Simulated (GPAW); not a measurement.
# Energy-loss spectra of PbO (Litharge) at finite momentum

What would EELS show for PbO (Litharge) at finite q? The cell comes from an older database entry, whose edges can differ from later determinations, mostly by under a per cent.

Program: GPAW 26.7.0. Level of theory: DFT, LDA, plane-wave PAW (GPAW data sets), scalar-relativistic, linear-response TDDFT with the ALDA kernel, finite momentum transfer. Results are calculated unless marked as measured.

The database entry behind the starting cell differs from later determinations by our own check (an axis about 0.4 % long against later determinations), so it need not match the best structure at ambient conditions.

## (1) The structure

Symmetry: P4/nmm, No. 129, tetragonal system. Conventional cell: a = 3.990 Å, b = 3.990 Å, c = 5.010 Å, α = 90.00°, β = 90.00°, γ = 90.00°. Nearest to Pb lie 4 O at 2.33 Å. O has 4 Pb at 2.33 Å nearest. Farther neighbours and most contacts between anions are not listed.

## (2) Ground state

First the ground state: is it a metal or has it a gap?

This step: DFT, LDA, plane-wave PAW (GPAW data sets), scalar-relativistic, ground state (GPAW 26.7.0).

gs.py

```python
from ase import Atoms
from ase.dft.bandgap import bandgap
from gpaw import GPAW, PW, FermiDirac

atoms = Atoms(['Pb', 'Pb', 'O', 'O'],
              cell=[[3.990000000000, 0.000000000000, 0.000000000000],
                    [0.000000000000, 3.990000000000, 0.000000000000],
                    [0.000000000000, 0.000000000000, 5.010000000000]],
              scaled_positions=[[0.500000000000, 0.000000000000, 0.760000000000],
                                [0.000000000000, 0.500000000000, 0.240000000000],
                                [0.500000000000, 0.500000000000, 0.000000000000],
                                [0.000000000000, 0.000000000000, 0.000000000000]],
              pbc=[True, True, True])
atoms.calc = GPAW(mode=PW(400), xc='LDA', kpts={'size': (6, 6, 5), 'gamma': True},
                  occupations=FermiDirac(0.05), maxiter=150, txt='gs.txt')
print('energy (eV)', atoms.get_potential_energy())
print('Fermi level (eV)', atoms.calc.get_fermi_level())
print('valence electrons', atoms.calc.get_number_of_electrons())
print('gap (eV)', bandgap(atoms.calc, output=None)[0])
print('direct gap (eV)', bandgap(atoms.calc, direct=True, output=None)[0])
atoms.calc.write('gs.gpw')
```

Launch:

```bash
$ OMP_NUM_THREADS=1 python gs.py
```

Numbers of over 12 decimals in the logs are rounded to 6 here.

What it wrote:

```text
__  _  _
 | _ |_)|_||  |
 |__||  | ||/\| - 26.7.0

Versions:
  Python: 3.12.14
  ASE:    3.29.0
  Numpy:  2.5.5
  Scipy:  1.18.1
  Libxc:  7.0.0

Input parameters:
  mode=PW(ecut=400.0),
  kpts=MonkhorstPack(size=(6, 6, 5), gamma=True),
  maxiter=150,
  occupations=Occupations(name='fermi-dirac', width=0.05, fixmagmom=False),
  xc=XC(name='LDA')

Diagonalizing LCAO Hamiltonian
Converting LCAO to pw mode
   .---------.
[...]
|         24 |        11.663 |     0.000 |
|         25 |        11.663 |     0.000 |

Gap: 1.053 eV
Transition (v -> c):
  (s=0, k=0, n=19, [0.00, 0.00, 0.00]) -> (s=0, k=27, n=20, [0.50, 0.50, 0.00])
Direct/indirect transitions are different
Direct gap: 2.005 eV
Transition at: (s=0, k=27, n=19, [0.50, 0.50, 0.00])

--- standard output ---
energy (eV) -21.488638
Fermi level (eV) 5.764960
valence electrons 40.0
gap (eV) 1.052950
direct gap (eV) 2.005147
[key lines of the parts left out:]
Converged in 10 steps
Free energy:     -21.488638
dipole moment: (-28.102791, -28.102791, -28.383180)  # |e|*Ang
```

Elapsed: 19 s, on 1 thread of Arm Neoverse V1, shared host; peak memory 0.16 GiB.

This step gave:

```
energy                 : -21.49 eV
Fermi energy           : 5.765 eV
gap on the k-mesh      : 1.053 eV
direct gap on the mesh : 2.005 eV
electrons              : 40
```

There is a gap, 1.05 eV on this mesh (points off the mesh can give less).

## (3) Bands for the response

At the fixed density, many empty bands are solved on the mesh of the response, since the spectrum sums over them.

This step: DFT, LDA, plane-wave PAW (GPAW data sets), scalar-relativistic, bands at fixed density (GPAW 26.7.0).

nscf.py

```python
from ase.dft.bandgap import bandgap
from gpaw import GPAW, FermiDirac

calc = GPAW('gs.gpw').fixed_density(kpts={'size': (8, 8, 6), 'gamma': True}, nbands=65, convergence={'bands': 59},
                                    occupations=FermiDirac(0.001), txt='nscf.txt')
print('gap (eV)', bandgap(calc, output=None)[0])
print('direct gap (eV)', bandgap(calc, direct=True, output=None)[0])
print('top band over the Fermi level (eV)', min(calc.get_eigenvalues(kpt=k)[58] for k in range(len(calc.get_ibz_k_points()))) - calc.get_fermi_level())
calc.write('full.gpw', mode='all')
```

Launch:

```bash
$ OMP_NUM_THREADS=1 python nscf.py
```

What it wrote:

```text
Diagonalizing LCAO Hamiltonian
Converting LCAO to pw mode
convergence criteria:
- Maximum integral of absolute [eigenst]ate change: 4e-08 eV^2 / valence electron
maximum number of iterations: 150

SCF iterations
|iter     |      energy | eigst |  dens |
|iter:   1||             | +3.36 |       |
|iter:   2||             | +2.19 |       |
|iter:   3||             | +1.15 |       |
[...]
|iter:  13||             | -6.78 |       |
|iter:  14||             | -7.32 |       |
|iter:  15||             | -7.76c|       |
SCF steps: 15
  __  _  _
 | _ |_)|_||  |
 |__||  | ||/\| - 26.7.0

Versions:
  Python: 3.12.14
  ASE:    3.29.0
  Numpy:  2.5.5
  Scipy:  1.18.1
  Libxc:  7.0.0

Input parameters:
  mode=PW(ecut=400.0),
  convergence={'bands': 59},
  gpts=array([20, 20, 24]),
  kpts=MonkhorstPack(size=(8, 8, 6), gamma=True),
  maxiter=150,
  nbands=65,
  occupations=Occupations(name='fermi-dirac', width=0.001, fixmagmom=False),
  parallel={},
  xc=XC(name='LDA')

--- standard output ---
gap (eV) 1.042279
direct gap (eV) 2.005147
top band over the Fermi level (eV) 28.738847
```

It took 2.2 min on 1 thread; peak memory 0.26 GiB.

Numbers from this step:

- gap on the k-mesh: 1.042 eV

## (4) Loss with ALDA

ALDA on top of RPA lets exchange and correlation respond too.

This step: DFT, LDA, plane-wave PAW (GPAW data sets), scalar-relativistic, linear-response TDDFT with the ALDA kernel, finite momentum transfer (GPAW 26.7.0).

eels.py

```python
import numpy as np
from gpaw.response.df import DielectricFunction

df = DielectricFunction('full.gpw', frequencies={'type': 'nonlinear', 'domega0': 0.03, 'omega2': 8},
                        ecut=50,
                        eta=0.1,
                        nbands=59,
                        txt='df.txt')
for i, q_c in enumerate([[0.0000000000, 0.0000000000, 0.3333333333], [0.0000000000, 0.0000000000, 0.5000000000]]):
    df.get_eels_spectrum(xc='ALDA', q_c=np.array(q_c), filename=f'eels_{i}.csv')
```

Launch:

```bash
$ OMP_NUM_THREADS=1 python eels.py
```

What it wrote:

```text
Using integrator: PointIntegrator
NonLinearFrequencyDescriptor(from 0.000 to 51.418 eV, 469 points)
Nonperiodic BCs:  [False False False]
Using integrator: PointIntegrator
NonLinearFrequencyDescriptor(from 0.000 to 51.418 eV, 469 points)
Nonperiodic BCs:  [False False False]

Calculating chi0 body with:
    Ground state adapter containing:
    Number of spins: 1
    Number of kpoints: 384
    Number of irreducible kpoints: 60
    Number of completely occupied states: 20
    Number of partially occupied states: 20

    Linear response parametrization:
    q_c: [0.0, 0.0, 0.3333333333]
    Number of frequency points: 469
    Planewave cutoff: 50.0
    Number of bands: 59
    Number of planewaves: 70
    Broadening (eta): 0.1

Integrating chi0 body.

Symmetries of q_c:
    Direct symmetries (Uq -> q): 4
    Indirect symmetries (TUq -> q): 4
In total 8 allowed symmetries.

90 groups of equivalent kpoints. 76.5625% reduction.

Integral kind: spectral function
```

Wall time 31 s (1 thread); peak memory 0.9 GiB.

Numbers from this step:

```
centre of weight of the strongest loss peak in the window : 12.42 eV
```

The loss function −Im 1/ε(q,E) has structure finer than the step of the table below, so its rows give means over 0.5 eV, whole bins alone (the curve runs from 0 to 28.7 eV). Peaks (eV: height): q = 0.42 Å⁻¹ 8.77: 0.665, 12.42: 1.15, 16.85: 0.840, 19.94: 0.746, 23.59: 0.873, 24.66: 0.819; q = 0.63 Å⁻¹ 9.96: 0.724, 11.40: 0.960, 11.94: 1.01, 17.17: 0.661, 23.45: 0.918.

The momentum lies along (0.00, 0.00, 1.00); shown as far as the bands summed reach, 29 eV. The loss function −Im 1/ε(q,E) by energy loss; means over each step:

| energy loss (eV) | q = 0.42 Å⁻¹ | q = 0.63 Å⁻¹ |
| --- | --- | --- |
| 0.5 | 7.2e-4 | 7.1e-4 |
| 1.0 | 0.00158 | 0.00157 |
| 1.5 | 0.00327 | 0.00334 |
| 2.0 | 0.0116 | 0.0127 |
| 2.5 | 0.0298 | 0.0316 |
| 3.0 | 0.0308 | 0.0363 |
| 3.5 | 0.0495 | 0.0502 |
| 4.0 | 0.0561 | 0.0638 |
| 4.5 | 0.0852 | 0.0817 |
| 5.0 | 0.161 | 0.161 |
| 5.5 | 0.231 | 0.206 |
| 6.0 | 0.178 | 0.144 |
| 6.5 | 0.181 | 0.137 |
| 7.0 | 0.197 | 0.194 |
| 7.5 | 0.242 | 0.249 |
| 8.0 | 0.354 | 0.347 |
| 8.5 | 0.520 | 0.446 |
| 9.0 | 0.586 | 0.459 |
| 9.5 | 0.495 | 0.437 |
| 10.0 | 0.610 | 0.649 |
| 10.5 | 0.570 | 0.619 |
| 11.0 | 0.729 | 0.723 |
| 11.5 | 0.868 | 0.880 |
| 12.0 | 0.965 | 0.925 |
| 12.5 | 1.01 | 0.918 |
| 13.0 | 0.929 | 0.804 |
| 13.5 | 0.942 | 0.810 |
| 14.0 | 0.643 | 0.597 |
| 14.5 | 0.546 | 0.561 |
| 15.0 | 0.603 | 0.568 |
| 15.5 | 0.603 | 0.550 |
| 16.0 | 0.619 | 0.425 |
| 16.5 | 0.762 | 0.517 |
| 17.0 | 0.731 | 0.643 |
| 17.5 | 0.567 | 0.595 |
| 18.0 | 0.520 | 0.508 |
| 18.5 | 0.615 | 0.612 |
| 19.0 | 0.623 | 0.633 |
| 19.5 | 0.678 | 0.659 |
| 20.0 | 0.722 | 0.669 |
| 20.5 | 0.623 | 0.684 |
| 21.0 | 0.561 | 0.611 |
| 21.5 | 0.658 | 0.683 |
| 22.0 | 0.643 | 0.637 |
| 22.5 | 0.597 | 0.643 |
| 23.0 | 0.664 | 0.737 |
| 23.5 | 0.834 | 0.861 |
| 24.0 | 0.745 | 0.748 |
| 24.5 | 0.754 | 0.779 |
| 25.0 | 0.684 | 0.719 |
| 25.5 | 0.595 | 0.635 |
| 26.0 | 0.530 | 0.543 |
| 26.5 | 0.461 | 0.476 |
| 27.0 | 0.432 | 0.456 |
| 27.5 | 0.449 | 0.464 |
| 28.0 | 0.491 | 0.510 |

## (5) Loss at finite momentum

The inverse dielectric function at finite momentum is what electrons and inelastic X-rays measure.

This step: DFT, LDA, plane-wave PAW (GPAW data sets), scalar-relativistic, RPA, finite momentum transfer (GPAW 26.7.0).

eels.py

```python
import numpy as np
from gpaw.response.df import DielectricFunction

df = DielectricFunction('full.gpw', frequencies={'type': 'nonlinear', 'domega0': 0.03, 'omega2': 8},
                        ecut=50,
                        eta=0.1,
                        nbands=59,
                        txt='df.txt')
for i, q_c in enumerate([[0.1666666667, 0.1666666667, 0.1666666667], [0.3333333333, 0.3333333333, 0.3333333333], [0.5000000000, 0.5000000000, 0.5000000000]]):
    df.get_eels_spectrum(xc='RPA', q_c=np.array(q_c), filename=f'eels_{i}.csv')
```

Launch:

```bash
$ OMP_NUM_THREADS=1 python eels.py
```

What it wrote:

```text
Using integrator: PointIntegrator
NonLinearFrequencyDescriptor(from 0.000 to 51.418 eV, 469 points)
Nonperiodic BCs:  [False False False]
Using integrator: PointIntegrator
NonLinearFrequencyDescriptor(from 0.000 to 51.418 eV, 469 points)
Nonperiodic BCs:  [False False False]

Calculating chi0 body with:
    Ground state adapter containing:
    Number of spins: 1
    Number of kpoints: 384
    Number of irreducible kpoints: 60
    Number of completely occupied states: 20
    Number of partially occupied states: 20

    Linear response parametrization:
    q_c: [0.1666666667, 0.1666666667, 0.1666666667]
    Number of frequency points: 469
    Planewave cutoff: 50.0
    Number of bands: 59
    Number of planewaves: 65
    Broadening (eta): 0.1

Integrating chi0 body.

Symmetries of q_c:
    Direct symmetries (Uq -> q): 1
    Indirect symmetries (TUq -> q): 1
In total 2 allowed symmetries.

216 groups of equivalent kpoints. 43.75% reduction.

Integral kind: spectral function

--- standard output ---
[traceback left out]
ValueError: Requested k-point is not on the grid. Please check that your q-points of interest are commensurate with the k-point grid.
```

Wall time 1.9 s (1 thread); peak memory 0.27 GiB.

The input was rejected at the start.

The program's message: “ValueError: Requested k-point is not on the grid. Please check that your q-points of interest are commensurate with the k-point grid.”

## (6) Outcome

| Quantity | Value |
| --- | --- |
| centre of weight of the strongest loss peak in the window (loss with ALDA, q = 0.42 per Å) | 12.4 eV |

In words: At q = 0.42 Å⁻¹ the loss function has distinct maxima near 12.4 eV, 16.8 eV, 23.6 eV and 24.6 eV. Heights and fine structure depend on the k-mesh and the broadening typed. Spin-orbit coupling is left out although heavy atoms are present. The window ends at 29 eV, and stronger loss can lie above it. Excitons are missing, and the LDA gap sets the onset of loss too low as a rule. Besides steps told in other documents, this task had 1 step that the program refused or didn't finish; those not told in a step above aren't shown.

[Machine, clock and banner lines and Python warnings are left out of the logs.]

[Logs are printed without paths, hosts, clocks, repeated set-up lines and the standing remarks that a program may print on its own settings, such as how far it seeks lower states.]

[Hosts, paths, dates, database ids (printed as entryN), source tags and the programs' standing remarks are cut or masked in the printed files.]
